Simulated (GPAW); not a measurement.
# FeS2 (Marcasite): G0W0 with GPAW, start to end

Wanted: ground state, empty states, screening and self-energy for FeS2 (Marcasite).

Main program and level: GPAW 26.7.0; LDA and many-body steps on it, plane waves.

The database entry behind the starting cell differs from later determinations by our own check (an axis about 0.6 % short against later determinations), so it need not match the best structure at ambient conditions.

## Step 1: The starting structure

Symmetry: Pnnm, No. 58, orthorhombic system. Conventional cell: a = 4.440 Å, b = 5.390 Å, c = 3.370 Å, α = 90.00°, β = 90.00°, γ = 90.00°. Nearest to Fe lie 6 S at 2.21 to 2.24 Å. Nearest to S lie 3 Fe at 2.21 to 2.24 Å and 1 S at 2.25 Å. Farther neighbours and most contacts between anions are not listed.

The cell and positions come from the Crystallography Open Database and are kept as given unless a step says otherwise.

## Step 2: Ground state

This step: GPAW 26.7.0; DFT, LDA, plane waves, PAW.

The ground-state density comes first.

Contents of run.py:

```python
import json
import numpy as np
from gpaw.mpi import world
from ase import Atoms
from gpaw import GPAW, PW, FermiDirac

atoms = Atoms(['Fe', 'Fe', 'S', 'S', 'S', 'S'],
    cell=[[4.4400000000, 0.0000000000, 0.0000000000],
      [0.0000000000, 5.3900000000, 0.0000000000],
      [0.0000000000, 0.0000000000, 3.3700000000]],
    scaled_positions=[[0.0000000000, 0.0000000000, 0.0000000000],
      [0.5000000000, 0.5000000000, 0.5000000000],
      [0.2030000000, 0.3750000000, 0.0000000000],
      [0.2970000000, 0.8750000000, 0.5000000000],
      [0.7970000000, 0.6250000000, 0.0000000000],
      [0.7030000000, 0.1250000000, 0.5000000000]],
    pbc=(True, True, True))
calc = GPAW(mode=PW(600),
    xc='LDA',
    kpts={'size': (6, 4, 8), 'gamma': True},
    occupations=FermiDirac(0.001),
    nbands=-9,
    convergence={'density': 1e-6, 'bands': -3},
    maxiter=100,
    txt='gs.txt')
atoms.calc = calc
res = {'energy': atoms.get_potential_energy()}
kpts = calc.get_ibz_k_points()
res['kpts'] = kpts
res['eigenvalues'] = [calc.get_eigenvalues(kpt=k) for k in range(len(kpts))]
res['n_electrons'] = calc.get_number_of_electrons()
calc.write('gs.gpw')

if world.rank == 0:
    with open('result.json', 'w') as f:
        json.dump(res, f, default=lambda x: x.tolist())
```

Started as:

```console
$ mpirun -n 8 gpaw python run.py
```

Numbers of over 12 decimals in the logs are rounded to 6 here.

The program printed:

```text
__  _  _
 | _ |_)|_||  |
 |__||  | ||/\| - 26.7.0

Input parameters:
  mode=PW(ecut=600.0),
  convergence={'density': 1e-06, 'bands': -3},
  kpts=MonkhorstPack(size=(6, 4, 8), gamma=True),
  maxiter=100,
  nbands=-9,
  occupations=Occupations(name='fermi-dirac', width=0.001, fixmagmom=False),
  xc=XC(name='LDA')
  [... matrices ...]
Diagonalizing LCAO Hamiltonian
Converting LCAO to pw mode
    .----------.
   /|          |
  / |  S       |
 *  |   Fe     |
 |  .----------.
 | /     S  S /
 |/ S        /
 Fe---------*

Atoms  # Å, Bohr magnetons
|   | symbol |        x |        y |        z |    initial magnetic moments |
| 0 |     Fe | 0.000000 | 0.000000 | 0.000000 | ( 0.0000,  0.0000,  0.0000) |
| 1 |     Fe | 2.220000 | 2.695000 | 1.685000 | ( 0.0000,  0.0000,  0.0000) |
| 2 |      S | 0.901320 | 2.021250 | 0.000000 | ( 0.0000,  0.0000,  0.0000) |
| 3 |      S | 1.318680 | 4.716250 | 1.685000 | ( 0.0000,  0.0000,  0.0000) |
| 4 |      S | 3.538680 | 3.368750 | 0.000000 | ( 0.0000,  0.0000,  0.0000) |
| 5 |      S | 3.121320 | 0.673750 | 1.685000 | ( 0.0000,  0.0000,  0.0000) |

Unit cell  # Å
| periodic |        x |        y |        z |  lengths |    angles |
|      yes | 4.440000 | 0.000000 | 0.000000 | 4.440000 | 90.000000 |
|      yes | 0.000000 | 5.390000 | 0.000000 | 5.390000 | 90.000000 |
|      yes | 0.000000 | 0.000000 | 3.370000 | 3.370000 | 90.000000 |

Number of symmetries: 4
Symmetry operations  # r_c * U_cc + t_c -> r_c
|   | kind |            matrix            |
| 0 |  E   |  1, 0, 0,  0, 1, 0,  0, 0, 1 |
| 1 |  σ   |  1, 0, 0,  0, 1, 0,  0, 0,-1 |
| 2 |  C2  | -1, 0, 0,  0,-1, 0,  0, 0, 1 |
| 3 |  i   | -1, 0, 0,  0,-1, 0,  0, 0,-1 |

BZ-sampling:
  Number of BZ points: 192
  Number of IBZ points: 70

  Monkhorst-Pack size: [6, 4, 8]
  Monkhorst-Pack shift: [0.083333, 0.125, 0.0625]

K-points  # in reciprocal-cell coordinates
|     |                                coordinates |     weight |
|   0 | (  0.00000000,   0.00000000,   0.00000000) | 0.00520833 |
|   1 | (  0.00000000,   0.00000000,   0.12500000) | 0.01041667 |
|   2 | (  0.00000000,   0.00000000,   0.25000000) | 0.01041667 |
|   3 | (  0.00000000,   0.00000000,   0.37500000) | 0.01041667 |
|   4 | (  0.00000000,   0.00000000,   0.50000000) | 0.00520833 |
|   5 | (  0.00000000,   0.25000000,   0.00000000) | 0.01041667 |
|   6 | (  0.00000000,   0.25000000,   0.12500000) | 0.02083333 |
|   7 | (  0.00000000,   0.25000000,   0.25000000) | 0.02083333 |
|   8 | (  0.00000000,   0.25000000,   0.37500000) | 0.02083333 |
|   9 | (  0.00000000,   0.25000000,   0.50000000) | 0.01041667 |
| ... |                                            |            |
|  69 | (  0.50000000,   0.50000000,   0.50000000) | 0.00520833 |

Plane wave coefficients: 2732
Cutoff: 600.0 eV

Spin-components: 1 (collinear spins)
Bands:           29
Projectors:      32
Spin-degeneracy: 2
Datatype:        complex128

  Storage: CPU
  Wave functions: 87_208_800 bytes (10_901_100 per core)
  Projectors: 78_187_200 bytes (9_773_400 per core)
  [... matrices ...]
Parallelization:
  kpt:    8
  domain: 1
  band:   1

Density:
  Valence electrons: 40.0
  Components: 1
  Grid points: [27 32 20]
  Charge: 0.0  # |e|

Potential:
  Grid points: [27 32 20]

species:
  Fe:
    name:    Iron
    Z:       26.0
    valence: 8
    core:    18
    charge:  0.0  # [|e|]
    compensation charges:
      type: gauss
      rc: 0.33  # [Å]
      lmax: 2
    cutoffs:
      filter: 2.06  # [Å]
      core: 2.67  # [Å]
    projectors
    | kind |    occ | energy [eV] | rcut [Å] |
    |   4s |  2.000 |      -5.481 |    1.164 |
    |   4p |  0.000 |      -1.431 |    1.058 |
    |   3d |  6.000 |      -7.753 |    1.058 |
    |    s |        |      21.730 |    1.164 |
    |    p |        |      25.780 |    1.058 |
    |    d |        |      19.459 |    1.058 |

    Using partial waves for Fe as LCAO basis

  S:
    name:    Sulfur
    Z:       16.0
    valence: 6
    core:    10
    charge:  0.0  # [|e|]
    compensation charges:
      type: gauss
      rc: 0.24  # [Å]
      lmax: 2
    cutoffs:
      filter: 1.77  # [Å]
      core: 1.66  # [Å]
    projectors
    | kind |    occ | energy [eV] | rcut [Å] |
    |   3s |  2.000 |     -17.278 |    0.974 |
    |   3p |  4.000 |      -7.106 |    0.979 |
    |    s |        |       9.933 |    0.974 |
    |    p |        |      20.105 |    0.979 |
    |    d |        |       0.000 |    0.900 |

    Using partial waves for S as LCAO basis

Reference energy: -112414.214515  # eV

eigensolver:
  PPCG
  Converge bands: -3
  niter=2

density mixing:
  MSR1-Mixer
  Pratt-step length: 0.05
  Maximum mixing coefficient: 0.75
  Old densities: 10
  SVD Regularization: 0.005
  Good broyden scale: 1.0
  Trust region scale: 1.0
  Backstep threshold: 4.0
  History deletion threshold: 6.0
  Fourier metric: weight=20.0, sigma=0.015

occupation numbers:
  Fermi-Dirac:
    width: 0.0010  # eV

poisson solver:
  ecut: 4800.0  # eV

xc functional:
  name: None

Initialization done in: 2.747 s

convergence criteria:
- Maximum integral of absolute [dens]ity change: 1e-06 electrons / valence electron
- Maximum [total energy] change in last 3 cyles: 0.0005 eV / valence electron
- Maximum integral of absolute [eigenst]ate change: 4e-08 eV^2 / valence electron
maximum number of iterations: 100

SCF iterations
|iter     |     time |      energy | eigst |  dens |
|iter:   1|  |  -46.004202 | +1.00 |       |
|iter:   2|  |  -44.972585 | -0.41 | -0.87 |
|iter:   3|  |  -44.143740 | -0.72 | -0.99 |
|iter:   4|  |  -43.825448 | -1.84 | -1.21 |
|iter:   5|  |  -43.663290 | -2.20 | -1.42 |
|iter:   6|  |  -43.684310 | -2.30 | -2.02 |
|iter:   7|  |  -43.658481 | -2.36 | -1.94 |
|iter:   8|  |  -43.656841 | -3.11 | -2.27 |
|iter:   9|  |  -43.656938c| -4.18 | -2.82 |
|iter:  10|  |  -43.656957c| -4.75 | -3.15 |
|iter:  11|  |  -43.656958c| -5.33 | -3.97 |
|iter:  12|  |  -43.656958c| -5.85 | -4.33 |
|iter:  13|  |  -43.656958c| -6.38 | -4.70 |
|iter:  14|  |  -43.656958c| -6.83 | -5.29 |
|iter:  15|  |  -43.656958c| -7.27 | -5.66 |
|iter:  16|  |  -43.656958c| -7.60c| -6.05c|

Converged in 16 steps
SCF loop duration: 15.146 s (0.947 s/step)
Energy contributions relative to reference atoms: (reference = -112414.214515)
  [... matrices ...]
Energy contributions:
  Kinetic:          21.167609
  Coulomb:         -16.653902
  Zero:              0.492737
  External:          0.000000
  Xc:              -48.663403
  Entropy:          -0.000000
  Spinorbit:         0.000000
  ----------------------------
  Free energy:     -43.656958
  Extrapolated:    -43.656958

dipole moment: (-10.939988, -13.280751, -29.869719)  # |e|*Ang

Fermi level: 9.475
Eigenvalues  # (at kpt = [0.000, 0.000, 0.000])
| band index |      eig [eV] | occ [0-2] |
|          0 |        -7.403 |     2.000 |
|        ... |               |           |
|         12 |         5.933 |     2.000 |
|         13 |         7.914 |     2.000 |
|         14 |         7.990 |     2.000 |
|         15 |         8.189 |     2.000 |
|         16 |         8.377 |     2.000 |
|         17 |         8.558 |     2.000 |
|         18 |         8.589 |     2.000 |
|         19 |         8.831 |     2.000 |
|         20 |        10.541 |     0.000 |
[...]
|         24 |        12.714 |     0.000 |
|         25 |        13.122 |     0.000 |
|         26 |        14.611 |     0.000 |
|         27 |        15.002 |     0.000 |
|         28 |        16.891 |     0.000 |

Gap: 0.749 eV
Transition (v -> c):
  (s=0, k=22, n=19, [0.17, 0.00, 0.25]) -> (s=0, k=14, n=20, [0.00, 0.50, 0.50])
Direct/indirect transitions are different
Direct gap: 1.061 eV
Transition at: (s=0, k=13, n=19, [0.00, 0.50, 0.38])
# Writing to gs.gpw (mode='')
  [... matrices ...]
```

Wall time 20 s (8 MPI ranks of AMD EPYC 7B13 (Zen 3), shared host); peak memory 1.6 GiB.

This step gave:

| Quantity | Value |
| --- | --- |
| total energy | -43.66 eV |
| gap | 0.7488 eV |
| k of the valence top | 0.1667, 0, 0.25 |
| k of the conduction bottom | 0, 0.5, 0.5 |
| least direct gap | 1.061 eV |

The gap is indirect, with the least direct gap 0.31 eV higher.

## Step 3: Bands along the symmetry lines

Levels along a band path, at the cheap level, show where the edges lie and whether the meshes to come will hold them.

Contents of run.py:

```python
import json
import numpy as np
from gpaw.mpi import world
from gpaw import GPAW

path = [[0.000000, 0.000000, 0.000000],
    [0.062500, 0.000000, 0.000000],
    [0.125000, 0.000000, 0.000000],
    [0.187500, 0.000000, 0.000000],
    [0.250000, 0.000000, 0.000000],
    [0.312500, 0.000000, 0.000000],
    [0.375000, 0.000000, 0.000000],
    [0.437500, 0.000000, 0.000000],
    [0.500000, 0.000000, 0.000000],
    [0.500000, 0.062500, 0.000000],
    [0.500000, 0.125000, 0.000000],
    [0.500000, 0.187500, 0.000000],
    [0.500000, 0.250000, 0.000000],
    [0.500000, 0.312500, 0.000000],
    [0.500000, 0.375000, 0.000000],
    [0.500000, 0.437500, 0.000000],
    [0.500000, 0.500000, 0.000000],
    [0.437500, 0.500000, 0.000000],
    [0.375000, 0.500000, 0.000000],
    [0.312500, 0.500000, 0.000000],
    [0.250000, 0.500000, 0.000000],
    [0.187500, 0.500000, 0.000000],
    [0.125000, 0.500000, 0.000000],
    [0.062500, 0.500000, 0.000000],
    [0.000000, 0.500000, 0.000000],
    [0.000000, 0.437500, 0.000000],
    [0.000000, 0.375000, 0.000000],
    [0.000000, 0.312500, 0.000000],
    [0.000000, 0.250000, 0.000000],
    [0.000000, 0.187500, 0.000000],
    [0.000000, 0.125000, 0.000000],
    [0.000000, 0.062500, 0.000000],
    [0.000000, 0.000000, 0.000000],
    [0.000000, 0.000000, 0.062500],
    [0.000000, 0.000000, 0.125000],
    [0.000000, 0.000000, 0.187500],
    [0.000000, 0.000000, 0.250000],
    [0.000000, 0.000000, 0.312500],
    [0.000000, 0.000000, 0.375000],
    [0.000000, 0.000000, 0.437500],
    [0.000000, 0.000000, 0.500000],
    [0.062500, 0.000000, 0.500000],
    [0.125000, 0.000000, 0.500000],
    [0.187500, 0.000000, 0.500000],
    [0.250000, 0.000000, 0.500000],
    [0.312500, 0.000000, 0.500000],
    [0.375000, 0.000000, 0.500000],
    [0.437500, 0.000000, 0.500000],
    [0.500000, 0.000000, 0.500000],
    [0.500000, 0.062500, 0.500000],
    [0.500000, 0.125000, 0.500000],
    [0.500000, 0.187500, 0.500000],
    [0.500000, 0.250000, 0.500000],
    [0.500000, 0.312500, 0.500000],
    [0.500000, 0.375000, 0.500000],
    [0.500000, 0.437500, 0.500000],
    [0.500000, 0.500000, 0.500000],
    [0.437500, 0.500000, 0.500000],
    [0.375000, 0.500000, 0.500000],
    [0.312500, 0.500000, 0.500000],
    [0.250000, 0.500000, 0.500000],
    [0.187500, 0.500000, 0.500000],
    [0.125000, 0.500000, 0.500000],
    [0.062500, 0.500000, 0.500000],
    [0.000000, 0.500000, 0.500000],
    [0.000000, 0.437500, 0.500000],
    [0.000000, 0.375000, 0.500000],
    [0.000000, 0.312500, 0.500000],
    [0.000000, 0.250000, 0.500000],
    [0.000000, 0.187500, 0.500000],
    [0.000000, 0.125000, 0.500000],
    [0.000000, 0.062500, 0.500000],
    [0.000000, 0.000000, 0.500000],
    [0.500000, 0.000000, 0.000000],
    [0.500000, 0.000000, 0.062500],
    [0.500000, 0.000000, 0.125000],
    [0.500000, 0.000000, 0.187500],
    [0.500000, 0.000000, 0.250000],
    [0.500000, 0.000000, 0.312500],
    [0.500000, 0.000000, 0.375000],
    [0.500000, 0.000000, 0.437500],
    [0.500000, 0.000000, 0.500000],
    [0.000000, 0.500000, 0.000000],
    [0.000000, 0.500000, 0.062500],
    [0.000000, 0.500000, 0.125000],
    [0.000000, 0.500000, 0.187500],
    [0.000000, 0.500000, 0.250000],
    [0.000000, 0.500000, 0.312500],
    [0.000000, 0.500000, 0.375000],
    [0.000000, 0.500000, 0.437500],
    [0.000000, 0.500000, 0.500000],
    [0.500000, 0.500000, 0.000000],
    [0.500000, 0.500000, 0.062500],
    [0.500000, 0.500000, 0.125000],
    [0.500000, 0.500000, 0.187500],
    [0.500000, 0.500000, 0.250000],
    [0.500000, 0.500000, 0.312500],
    [0.500000, 0.500000, 0.375000],
    [0.500000, 0.500000, 0.437500],
    [0.500000, 0.500000, 0.500000]]
calc = GPAW('gs.gpw').fixed_density(kpts=path,
    symmetry='off',
    nbands=30,
    convergence={'bands': 26},
    txt='bands.txt')
res = {}
kpts = calc.get_ibz_k_points()
res['kpts'] = kpts
res['eigenvalues'] = [calc.get_eigenvalues(kpt=k) for k in range(len(kpts))]
res['n_electrons'] = calc.get_number_of_electrons()

if world.rank == 0:
    with open('result.json', 'w') as f:
        json.dump(res, f, default=lambda x: x.tolist())
```

Started as:

```console
$ mpirun -n 8 gpaw python run.py
```

The program printed:

```text
Diagonalizing LCAO Hamiltonian
Converting LCAO to pw mode
convergence criteria:
- Maximum integral of absolute [eigenst]ate change: 4e-08 eV^2 / valence electron
maximum number of iterations: 100

SCF iterations
|iter     |     time |      energy | eigst |  dens |
|iter:   1|  |             | +1.08 |       |
|iter:   2|  |             | -0.72 |       |
|iter:   3|  |             | -1.47 |       |
[...]
|iter:  17|  |             | -7.14 |       |
|iter:  18|  |             | -7.38 |       |
|iter:  19|  |             | -7.51c|       |
SCF steps: 19
  __  _  _
 | _ |_)|_||  |
 |__||  | ||/\| - 26.7.0

Input parameters:
  mode=PW(ecut=600.0),
  convergence={'bands': 26},
  gpts=array([27, 32, 20]),
  kpts=KPoints(kpts=array([[0.    , 0.    , 0.    ],
         [0.0625, 0.    , 0.    ],
         [0.125 , 0.    , 0.    ],
         [0.1875, 0.    , 0.    ],
         [0.25  , 0.    , 0.    ],
         [0.3125, 0.    , 0.    ],
         [0.375 , 0.    , 0.    ],
[...]
[0.5   , 0.0625, 0.    ],
[...]
[0.5   , 0.1875, 0.    ],
[...]
[0.5   , 0.3125, 0.    ],
[...]
[0.    , 0.    , 0.0625],
[...]
[0.    , 0.    , 0.1875],
[...]
[0.    , 0.    , 0.3125],
[...]
[0.1875, 0.5   , 0.5   ],
[...]
[0.0625, 0.5   , 0.5   ],
[...]
[0.    , 0.1875, 0.5   ],
[...]
[0.    , 0.0625, 0.5   ],
[...]
[0.5   , 0.5   , 0.25  ],
         [0.5   , 0.5   , 0.3125],
         [0.5   , 0.5   , 0.375 ],
         [0.5   , 0.5   , 0.4375],
         [0.5   , 0.5   , 0.5   ]])),
  maxiter=100,
  nbands=30,
  occupations=Occupations(name='fermi-dirac', width=0.001, fixmagmom=False),
  parallel={},
  symmetry=Symmetry(point_group=False, time_reversal=False),
  xc=XC(name='LDA')
```

The job ended after 25 s (8 MPI ranks; peak memory 1.8 GiB).

Numbers from this step:

| Quantity | Value |
| --- | --- |
| gap | 0.7102 eV |
| k of the valence top | 0.375, 0, 0 |
| k of the conduction bottom | 0, 0.5, 0.5 |
| least direct gap | 1.061 eV |

The gap is 0.710 eV, −0.039 eV from the run before at this level.

The electronic bands at the labelled points (eV, zero at the top of the highest filled band):

```tsv
point	band 17	band 18	band 19	band 20	band 21	band 22	band 23	band 24
Γ	-1.05	-0.87	-0.84	-0.60	1.11	1.33	2.63	3.00
halfway	-0.94	-0.83	-0.82	-0.37	1.50	1.64	1.94	2.15
X	-0.76	-0.76	-0.15	-0.15	1.70	1.70	1.77	1.77
halfway	-0.89	-0.89	-0.50	-0.50	1.65	1.65	1.80	1.80
S	-1.24	-1.24	-1.02	-1.02	1.28	1.28	1.88	1.88
halfway	-0.92	-0.92	-0.53	-0.53	1.36	1.36	2.31	2.31
Y	-0.92	-0.92	-0.38	-0.38	1.04	1.04	2.36	2.36
halfway	-1.05	-0.82	-0.68	-0.55	1.02	1.16	2.58	2.72
Γ	-1.05	-0.87	-0.84	-0.60	1.11	1.33	2.63	3.00
halfway	-1.08	-1.04	-0.21	-0.07	1.48	1.55	1.55	2.38
Z	-1.00	-1.00	-0.44	-0.44	1.35	1.35	1.59	1.59
halfway	-0.93	-0.93	-0.39	-0.39	1.19	1.19	1.71	1.71
U	-0.87	-0.87	-0.36	-0.36	1.40	1.40	1.82	1.82
halfway	-0.99	-0.99	-0.37	-0.37	1.45	1.45	1.72	1.72
R	-0.70	-0.70	-0.38	-0.38	1.51	1.51	2.00	2.00
halfway	-1.19	-1.19	-0.39	-0.39	1.08	1.08	2.18	2.18
T	-1.55	-1.55	-0.40	-0.40	0.71	0.71	2.12	2.12
halfway	-1.09	-1.09	-0.42	-0.42	0.97	0.97	1.96	1.96
Z	-1.00	-1.00	-0.44	-0.44	1.35	1.35	1.59	1.59
jump to X	-0.76	-0.76	-0.15	-0.15	1.70	1.70	1.77	1.77
halfway	-0.99	-0.99	-0.28	-0.28	0.95	0.95	2.12	2.12
U	-0.87	-0.87	-0.36	-0.36	1.40	1.40	1.82	1.82
jump to Y	-0.92	-0.92	-0.38	-0.38	1.04	1.04	2.36	2.36
halfway	-1.03	-1.03	-0.06	-0.06	1.24	1.24	1.85	1.85
T	-1.55	-1.55	-0.40	-0.40	0.71	0.71	2.12	2.12
jump to S	-1.24	-1.24	-1.02	-1.02	1.28	1.28	1.88	1.88
```

## Step 4: Empty states on the mesh, 4×4×4 mesh, 380 bands

The sums over transitions need many empty states on a uniform mesh; this step solves for them.

Contents of run.py:

```python
import json
import numpy as np
from gpaw.mpi import world
from gpaw import GPAW

calc = GPAW('gs.gpw').fixed_density(kpts={'size': (4, 4, 4), 'gamma': True},
    parallel={'domain': 1, 'band': 1},
    txt='nscf.txt')
calc.diagonalize_full_hamiltonian(nbands=380)
calc.write('full.gpw', mode='all')
res = {}
kpts = calc.get_ibz_k_points()
res['kpts'] = kpts
res['eigenvalues'] = [calc.get_eigenvalues(kpt=k) for k in range(len(kpts))]
res['n_electrons'] = calc.get_number_of_electrons()

if world.rank == 0:
    with open('result.json', 'w') as f:
        json.dump(res, f, default=lambda x: x.tolist())
```

Started as:

```console
$ mpirun -n 8 gpaw python run.py
```

The program printed:

```text
Diagonalizing LCAO Hamiltonian
Converting LCAO to pw mode
convergence criteria:
- Maximum integral of absolute [eigenst]ate change: 4e-08 eV^2 / valence electron
maximum number of iterations: 100

SCF iterations
|iter     |     time |      energy | eigst |  dens |
|iter:   1|  |             | +1.07 |       |
|iter:   2|  |             | -0.66 |       |
|iter:   3|  |             | -1.39 |       |
[...]
|iter:  17|  |             | -7.08 |       |
|iter:  18|  |             | -7.37 |       |
|iter:  19|  |             | -7.51c|       |
SCF steps: 19
  __  _  _
 | _ |_)|_||  |
 |__||  | ||/\| - 26.7.0

Input parameters:
  mode=PW(ecut=600.0),
  convergence={'density': 1e-06, 'bands': -3},
  gpts=array([27, 32, 20]),
  kpts=MonkhorstPack(size=(4, 4, 4), gamma=True),
  maxiter=100,
  nbands=29,
  occupations=Occupations(name='fermi-dirac', width=0.001, fixmagmom=False),
  parallel={'domain': 1, 'band': 1},
  xc=XC(name='LDA')
Matrix size: 2686x2686
# Writing to full.gpw (mode='all')
  [... matrices ...]

timing:  # [seconds]
  Total: 46.424  # ━━━━━━━━━━━━━━━━━━━━━━━━━━━━━━━━━━━━━━━━━━━━━━━━━━━━━━━━━━
```

Wall time 58 s (8 MPI ranks); peak memory 6.3 GiB.

Numbers from this step:

```yaml
gap: 0.7619 eV
k_of_the_valence_top: 0.25, 0, 0.25
k_of_the_conduction_bottom: 0, 0.5, 0.5
least_direct_gap: 1.072 eV
k_points_computed: 30
lowest_point_of_the_top_converged_band_above_the_valence_top: 139.7865 eV
```

On this mesh the gap is 0.762 eV.

(Continued in part 2 of 2.)

[Paths, hosts, dates, memory and timing lines, banners, echoed tables and standing remarks are left out of the program output.]

[Logs are printed without paths, hosts, clocks, repeated set-up lines and the standing remarks that a program may print on its own settings, such as how far it seeks lower states.]

[Runs of the session that timed out or met a known fault of the program may be left out.]

[Hosts, paths, dates, database ids (printed as entryN), source tags and the programs' standing remarks are cut or masked in the printed files.]
